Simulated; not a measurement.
**What other settings do to the phonons of Ca2Si (Fm-3m)**

Wanted: the effect of changed and faulty phonon settings on Ca2Si (Fm-3m).

Calculated with an electronic-structure code; DFT LDA, scalar-relativistic, plane waves, PAW.

Report form: the programs' logs are mostly left out.

## Step 1: The starting structure

Symmetry: Fm-3m, No. 225, cubic system. The conventional cell has a = 7.002 Å, b = 7.002 Å, c = 7.002 Å, α = 90.00°, β = 90.00°, γ = 90.00°. Nearest to Ca lie 4 Si at 3.03 Å. Si has 8 Ca at 3.03 Å nearest. Farther neighbours are not listed.

## Step 2: Zone-centre response

The cell comes from relaxations at this level that are not shown. The zone centre comes first: it holds the modes that light can see, as far as symmetry allows. The response to a homogeneous field gives the Born charges and the dielectric tensor, and its change with displacement the Raman tensors.

File input.yaml:

```yaml
crystal:
  lattice:
    - [0.0, 3.5012253204, 3.5012253204]
    - [3.5012253204, 0.0, 3.5012253204]
    - [3.5012253204, 3.5012253204, 0.0]
  atoms:
    - { symbol: Ca, position: [0.75, 0.75, 0.75] }
    - { symbol: Ca, position: [0.25, 0.25, 0.25] }
    - { symbol: Si, position: [0.0, 0.0, 0.0] }
kpoints:
  mp_grid: { grid: [8, 8, 8] }
hamiltonian:
  xc: lda
scf:
  occupations: { method: fixed }
output:
  eigenvalues: true
phonons:
  method: dfpt
  dielectric: true
  rigid_motions: translations
  raman: true
```

Command:

```console
> dft run input.yaml --threads 4 --pin off --max-ram 7168MiB --backend cpu --events-out ev --progress --plain --runs-dir out
```

Run time: 2.3 min. Hardware: 4 threads of Arm Neoverse V2, shared host; peak memory 1.1 GiB; 8.8 min of CPU time.

Numbers from this step:

| Property | Result |
| --- | --- |
| gap on the k-mesh | 0.4009 eV |
| volume per atom | 28.61 Å³ |
| sum-rule residual before enforcement | 4.20e-5 eV/Å² |
| miss of the charge sum rule | 8.79e-4 e |
| estimated error of the dielectric tensor | 0.03934 |
| estimated error of the Born charges | 0.01345 e |
| point group | m-3m |
| highest optical mode at the zone centre (no LO-TO term) | 228.4 cm⁻¹ |
| lowest optical zone-centre mode | 195.3 cm⁻¹ |
| mean high-frequency dielectric constant | 13.74 |
| largest Born charge (third of the trace) | -3.859 e |
| mean static dielectric constant | 21.61 |
| top of the zone-centre spectrum with the field | 286.4 cm⁻¹ |

Without the LO-TO term. Patterns of degenerate modes are one choice out of their space. The modes at Γ (shares of kinetic energy by element, %):

```tsv
mode	frequency (cm⁻¹)	symmetry	Ca %	Si %
1	0.0	acoustic	74	26
2	0.0	acoustic	74	26
3	0.0	acoustic	74	26
4	195.3	T2g	100	0
5	195.3	T2g	100	0
6	195.3	T2g	100	0
7	228.4	T1u	26	74
8	228.4	T1u	26	74
9	228.4	T1u	26	74
```

Displacements in mode 4 (195.3 cm⁻¹), the largest set to 1:
```
Ca1  1.00  0.00  0.00
Ca2 -1.00  0.00  0.00
Si3  0.00  0.00  0.00
```

Displacements in mode 8 (228.4 cm⁻¹), the largest set to 1:
```
Ca1 -0.35  0.00  0.00
Ca2 -0.35  0.00  0.00
Si3  1.00  0.00  0.00
```

Before it was imposed, the acoustic sum rule was missed by 4.2e-5 eV/Å² and the charge sum rule by 8.8e-4 e. Small misses are needed for a sound result but don't prove that mesh and cutoff are converged. The lowest optical mode is real, 195 cm⁻¹.

The log warns of the k mesh: “the force constants stand on the 8×8×8 k-mesh, whose period is 10.71 times the interband length at k = (0.0000, -0.5000, -0.5000), direct gap 0.401 eV, under 14: take them and everything formed from them as unconverged”.

## Step 3: The dispersion

Stability and thermal properties need the whole zone. Linear response on a 2×2×2 q mesh gives force constants as far as a supercell of that size would, and the tensors from the zone-centre run are typed in so that the long-range dipole term is interpolated apart.

input.yaml, the sections that differ from step 2:

```yaml
phonons:
  method: dfpt
  qmesh: [2, 2, 2]
  temperatures: { t_max: 1000, t_step: 50 }
  qpath:
    path:
      - [[0.0, 0.0, 0.0], [0.5, 0.0, 0.5], [0.625, 0.25, 0.625]]
      - [[0.375, 0.375, 0.75], [0.0, 0.0, 0.0], [0.5, 0.5, 0.5], [0.5, 0.25, 0.75], [0.5, 0.0, 0.5]]
    npoints: 10
  non_analytic_term:
    high_frequency_dielectric_tensor: [[13.7364, 0.0, 0.0], [0.0, 13.7364, 0.0], [0.0, 0.0, 13.7364]]
    born_effective_charges:
      - { species: Ca, tensor: [[1.9296, 0.0, 0.0], [0.0, 1.9296, 0.0], [0.0, 0.0, 1.9296]] }
      - { species: Ca, tensor: [[1.9296, 0.0, 0.0], [0.0, 1.9296, 0.0], [0.0, 0.0, 1.9296]] }
      - { species: Si, tensor: [[-3.8591, 0.0, 0.0], [0.0, -3.8591, 0.0], [0.0, 0.0, -3.8591]] }
    source: "zone-centre run at this cell"
# crystal, kpoints, hamiltonian, scf, output: as in step 2
```

It took 25 s on 4 threads; peak memory 0.77 GiB; 95 s of CPU time.

Numbers from this step:

```yaml
sum_rule_residual_before_enforcement: 2.27e-5 eV/Å²
lowest_frequency_on_the_path: 0 cm⁻¹
highest_frequency_on_the_path_or_at_a_solved_wavevector: 286.4 cm⁻¹
mean_frequency: 175.9 cm⁻¹
debye_temperature_second_moment: 342 K
logarithmic_mean_frequency: 165.8 cm⁻¹
lowest_mode_on_the_q_mesh_acoustic_modes_at_gamma_apart: 79.35 cm⁻¹
zero_point_energy_per_atom: 32.71 meV
heat_capacity_at_300_k: 23.40 J/(mol atoms K)
vibrational_entropy_at_300_k: 31.45 J/(mol atoms K)
```

Frequencies (cm⁻¹) solved at each irreducible wavevector; negative means imaginary. Frequencies by wavevector, by row:

```tsv
q in reciprocal lattice units	star	mode 1	mode 2	mode 3	mode 4	mode 5	mode 6	mode 7	mode 8	mode 9
0 0 0	1	0	0	0	195.3	195.3	195.3	228.4	228.4	228.4
0 0 -0.5	4	115.2	115.2	148.6	167	167	190.8	222.9	222.9	248.6
0 -0.5 -0.5	3	79.3	110.2	110.2	172	172	226.7	226.7	243.2	246.7
```

Symmetry leaves 3 wavevectors to solve. The lowest mode among them, the acoustic zeros apart, lies at q = (0, -0.5, -0.5) and is real, 79.3 cm⁻¹.

## Step 4: Test: Raman on, field off

The change under test: Raman on, field off. Against the base run the input also has no q mesh and a cap on SCF iterations.

input.yaml, the sections that differ from step 3:

```yaml
scf:
  occupations: { method: fixed }
  max_iter: 70
phonons:
  method: dfpt
  dielectric: false
  raman: true
# crystal, kpoints, hamiltonian, output: as in step 3
```

It took 0.01 s on 4 threads; peak memory 0.16 GiB.

The input was rejected at the start.

The program's message: “Error: invalid value for `phonons.raman`: set without dielectric: true under method: dfpt — Raman tensors are formed of the response to a field; remove raman, or set dielectric: true”

The fault put into the input: Raman tensors without the field response.

## Step 5: Test: response accuracy low

The change under test: response accuracy low. The key sets when the response loops end. Against the base run the input also has its own field response in place of the typed tensors.

input.yaml, the sections that differ from step 4:

```yaml
scf:
  occupations: { method: fixed }
phonons:
  method: dfpt
  dielectric: true
  rigid_motions: translations
  qmesh: [2, 2, 2]
  temperatures: { t_max: 1000, t_step: 50 }
  qpath:
    path:
      - [[0.0, 0.0, 0.0], [0.5, 0.0, 0.5], [0.625, 0.25, 0.625]]
      - [[0.375, 0.375, 0.75], [0.0, 0.0, 0.0], [0.5, 0.5, 0.5], [0.5, 0.25, 0.75], [0.5, 0.0, 0.5]]
    npoints: 10
  response_accuracy: low
# crystal, kpoints, hamiltonian, output: as in step 4
```

Elapsed: 44 s, on 4 threads; peak memory 0.81 GiB; 2.8 min of CPU time.

Numbers from this step:

```
sum-rule residual before enforcement     : 3.12e-5 eV/Å²
miss of the charge sum rule              : 0.001087 e
estimated error of the dielectric tensor : 0.03968
estimated error of the Born charges      : 0.01356 e
largest Born charge (third of the trace) : -3.860 e
```

Frequencies (cm⁻¹) solved at each irreducible wavevector; negative means imaginary. Frequencies by wavevector, by row:

```tsv
q in reciprocal lattice units	star	mode 1	mode 2	mode 3	mode 4	mode 5	mode 6	mode 7	mode 8	mode 9
0 0 0	1	0	0	0	195.3	195.3	195.3	228.4	228.4	228.4
0 0 -0.5	4	115.2	115.2	148.6	167	167	190.8	222.9	222.9	248.6
0 -0.5 -0.5	3	79.3	110.2	110.2	172	172	226.7	226.7	243.2	246.7
```

Without the LO-TO term. Patterns of degenerate modes are one choice out of their space. The modes at Γ (shares of kinetic energy by element, %):

```tsv
mode	frequency (cm⁻¹)	symmetry	Ca %	Si %
1	0.0	acoustic	74	26
2	0.0	acoustic	74	26
3	0.0	acoustic	74	26
4	195.3	T2g	100	0
5	195.3	T2g	100	0
6	195.3	T2g	100	0
7	228.4	T1u	26	74
8	228.4	T1u	26	74
9	228.4	T1u	26	74
```

With response accuracy low the modes on the same q mesh, paired by rank, move by less than 0.1 cm⁻¹.

The log warns of the k mesh: “the force constants stand on the 8×8×8 k-mesh, whose period is 10.71 times the interband length at k = (0.0000, -0.5000, -0.5000), direct gap 0.401 eV, under 14: take them and everything formed from them as unconverged”.

## Step 6: Test: first element's mass doubled

The change under test: first element's mass doubled. Force constants stay, and frequencies scale with the masses. Against the base run the input also has no typed dielectric and Born tensors.

Changes to input.yaml since step 5:

```diff
@@ -19,4 +19,2 @@
   method: dfpt
-  dielectric: true
-  rigid_motions: translations
   qmesh: [2, 2, 2]
@@ -28,2 +26,2 @@
     npoints: 10
-  response_accuracy: low
+  masses: [{ species: Ca, mass: 80.156 }]
```

It took 40 s on 4 threads; peak memory 0.79 GiB.

Numbers from this step:

```
sum-rule residual before enforcement                       : 2.27e-5 eV/Å²
miss of the charge sum rule                                : 0.001035 e
estimated error of the dielectric tensor                   : 0.03959
estimated error of the Born charges                        : 0.01353 e
highest frequency on the path or at a solved wavevector    : 267.2 cm⁻¹
mean frequency                                             : 145.2 cm⁻¹
Debye temperature (second moment)                          : 293 K
logarithmic mean frequency                                 : 131.6 cm⁻¹
highest optical mode at the zone centre (no LO-TO term)    : 213.1 cm⁻¹
lowest optical zone-centre mode                            : 138.1 cm⁻¹
top of the zone-centre spectrum with the field             : 267.2 cm⁻¹
lowest mode on the q mesh (acoustic modes at Γ apart)      : 56.11 cm⁻¹
zero-point energy per atom                                 : 27.01 meV
heat capacity at 300 K                                     : 23.80 J/(mol atoms K)
vibrational entropy at 300 K                               : 37.00 J/(mol atoms K)
edges of the widest gap between branches, on path and mesh : 172, 207.9 cm⁻¹
```

Frequencies (cm⁻¹) solved at each irreducible wavevector; negative means imaginary. Frequencies by wavevector, by row:

```tsv
q in reciprocal lattice units	star	mode 1	mode 2	mode 3	mode 4	mode 5	mode 6	mode 7	mode 8	mode 9
0 0 0	1	0	0	0	138.1	138.1	138.1	213.1	213.1	213.1
0 0 -0.5	4	87.3	87.3	105.1	118.1	118.1	134.9	207.9	207.9	248.6
0 -0.5 -0.5	3	56.1	77.9	77.9	129.1	129.1	172	213.6	213.6	246.7
```

With first element's mass doubled the modes on the same q mesh, paired by rank, move by up to 57.2 cm⁻¹.

## Step 7: Test: a typed displacement of 0.03 Å

The change under test: a typed displacement of 0.03 Å. A short step drowns in force noise and a long one picks up anharmonic terms. Against the base run the input also has finite displacements, to which this key belongs, in place of linear response, in a 2×2×2 supercell and no typed dielectric and Born tensors.

Changes to input.yaml since step 6:

```diff
@@ -18,4 +18,4 @@
 phonons:
-  method: dfpt
-  qmesh: [2, 2, 2]
+  method: fd
+  supercell: [2, 2, 2]
   temperatures: { t_max: 1000, t_step: 50 }
@@ -26,2 +26,2 @@
     npoints: 10
-  masses: [{ species: Ca, mass: 80.156 }]
+  amplitude: 0.03
```

Elapsed: 2.5 min, on 4 threads; peak memory 2.5 GiB; 9.7 min of CPU time.

This step gave:

```
atoms in the supercell                                  : 24
sum-rule residual before enforcement                    : 0.002195 eV/Å²
highest frequency on the path or at a solved wavevector : 286.5 cm⁻¹
mean frequency                                          : 175.9 cm⁻¹
Debye temperature (second moment)                       : 342 K
logarithmic mean frequency                              : 165.9 cm⁻¹
highest optical mode at the zone centre (no LO-TO term) : 228.4 cm⁻¹
lowest optical zone-centre mode                         : 195.3 cm⁻¹
top of the zone-centre spectrum with the field          : 286.5 cm⁻¹
zero-point energy per atom                              : 32.71 meV
heat capacity at 300 K                                  : 23.40 J/(mol atoms K)
vibrational entropy at 300 K                            : 31.44 J/(mol atoms K)
```

Without the LO-TO term. Patterns of degenerate modes are one choice out of their space. The modes at Γ (shares of kinetic energy by element, %):

```tsv
mode	frequency (cm⁻¹)	symmetry	Ca %	Si %
1	0.0	acoustic	74	26
2	0.0	acoustic	74	26
3	0.0	acoustic	74	26
4	195.3	T2g	100	0
5	195.3	T2g	100	0
6	195.3	T2g	100	0
7	228.4	T1u	26	74
8	228.4	T1u	26	74
9	228.4	T1u	26	74
```

With finite displacements and a typed displacement of 0.03 Å in place of linear response, the modes at Γ move by less than 0.1 cm⁻¹.

## Step 8: What came out

| Property | Result |
| --- | --- |
| highest optical mode at the zone centre (no LO-TO term), base | 228 cm⁻¹ |
| lowest optical zone-centre mode, base | 195 cm⁻¹ |
| highest optical mode at the zone centre (no LO-TO term), response accuracy low | 228 cm⁻¹ |
| lowest optical zone-centre mode, response accuracy low | 195 cm⁻¹ |
| highest optical mode at the zone centre (no LO-TO term), first element's mass doubled | 213 cm⁻¹ |
| lowest optical zone-centre mode, first element's mass doubled | 138 cm⁻¹ |
| highest optical mode at the zone centre (no LO-TO term), a typed displacement of 0.03 Å | 228 cm⁻¹ |
| lowest optical zone-centre mode, a typed displacement of 0.03 Å | 195 cm⁻¹ |

**Reading.** Of the tests that ran, the largest move (57.2 cm⁻¹) comes with first element's mass doubled. With Raman on, field off the run was refused at the start: Raman tensors without the field response. With response accuracy low the modes on the same q mesh, paired by rank, move by less than 0.1 cm⁻¹. With first element's mass doubled the modes on the same q mesh, paired by rank, move by up to 57.2 cm⁻¹. With finite displacements and a typed displacement of 0.03 Å in place of linear response, the modes at Γ move by less than 0.1 cm⁻¹. With the field response the log warns that the k mesh is coarse for the force constants too, so the frequencies may not be converged. The program warns that the interpolation holds no quadrupole term, so branches close to Γ can be off in this crystal. These are harmonic frequencies at zero temperature: anharmonic shifts, linewidths and thermal expansion are left out.

[Logs are printed without paths, hosts, clocks, repeated set-up lines and the standing remarks that a program may print on its own settings, such as how far it seeks lower states.]

[Hosts, paths, dates, database ids (printed as entryN), source tags and the programs' standing remarks are cut or masked in the printed files.]
